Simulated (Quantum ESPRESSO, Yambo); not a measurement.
Two runs on AlAs (F-43m).

```
Al As
1.0
     0.00000    2.83040    2.83040
     2.83040    0.00000    2.83040
     2.83040    2.83040    0.00000
Al As
1 1
Direct
  0.00000 0.00000 0.00000
  0.25000 0.25000 0.25000
```

The cell and positions come from the Crystallography Open Database and are kept as given unless a step says otherwise.

The first (Yambo, G0W0 on PBE, norm-conserving files, 4×4×4 mesh, 115 bands, screening to 197.3 eV, Godby-Needs plasmon pole) moved the gap on the mesh from 1.44 eV to 1.96 eV.

Question: What gap does the second give (Yambo, evGW on PBE, norm-conserving files, 4×4×4 mesh, 115 bands, screening to 197.3 eV, Godby-Needs plasmon pole, carried to self-consistency)?

2.18 eV, that is +0.22 eV from the first. Updating W too weakens the screening and widens the gap further.

The 4×4×4 mesh is coarse for this cell, which bears on the long-range parts of exchange and screening.

The many-body steps are scalar-relativistic: spin-orbit coupling is not in them.

Measured cost of this study's runs, whether or not they are used above (PBE, AlAs, 2 atoms, cutoff 100 Ry), all on 4 MPI ranks of Arm Neoverse V1, shared host:

| program | run | k-mesh | bands | runs | wall time |
| --- | --- | --- | --- | --- | --- |
| Quantum ESPRESSO's pw.x | SCF | 6×6×6 | – | 1 | 8.2 s |
| Quantum ESPRESSO's pw.x | states at fixed density | 4×4×4 | 115 | 1 | 11 s |

Each time is that of one step. Some steps read the files of earlier runs, which need not all be listed here.

[Paths, hosts, dates, memory and timing lines, banners, echoed tables and standing remarks are left out of the program output.]

[Logs are printed without paths, hosts, clocks, repeated set-up lines and the standing remarks that a program may print on its own settings, such as how far it seeks lower states.]

[Runs of the session that timed out or met a known fault of the program may be left out.]

[Hosts, paths, dates, database ids (printed as entryN), source tags and the programs' standing remarks are cut or masked in the printed files.]

[This study's Quantum ESPRESSO runs used version 7.5.]
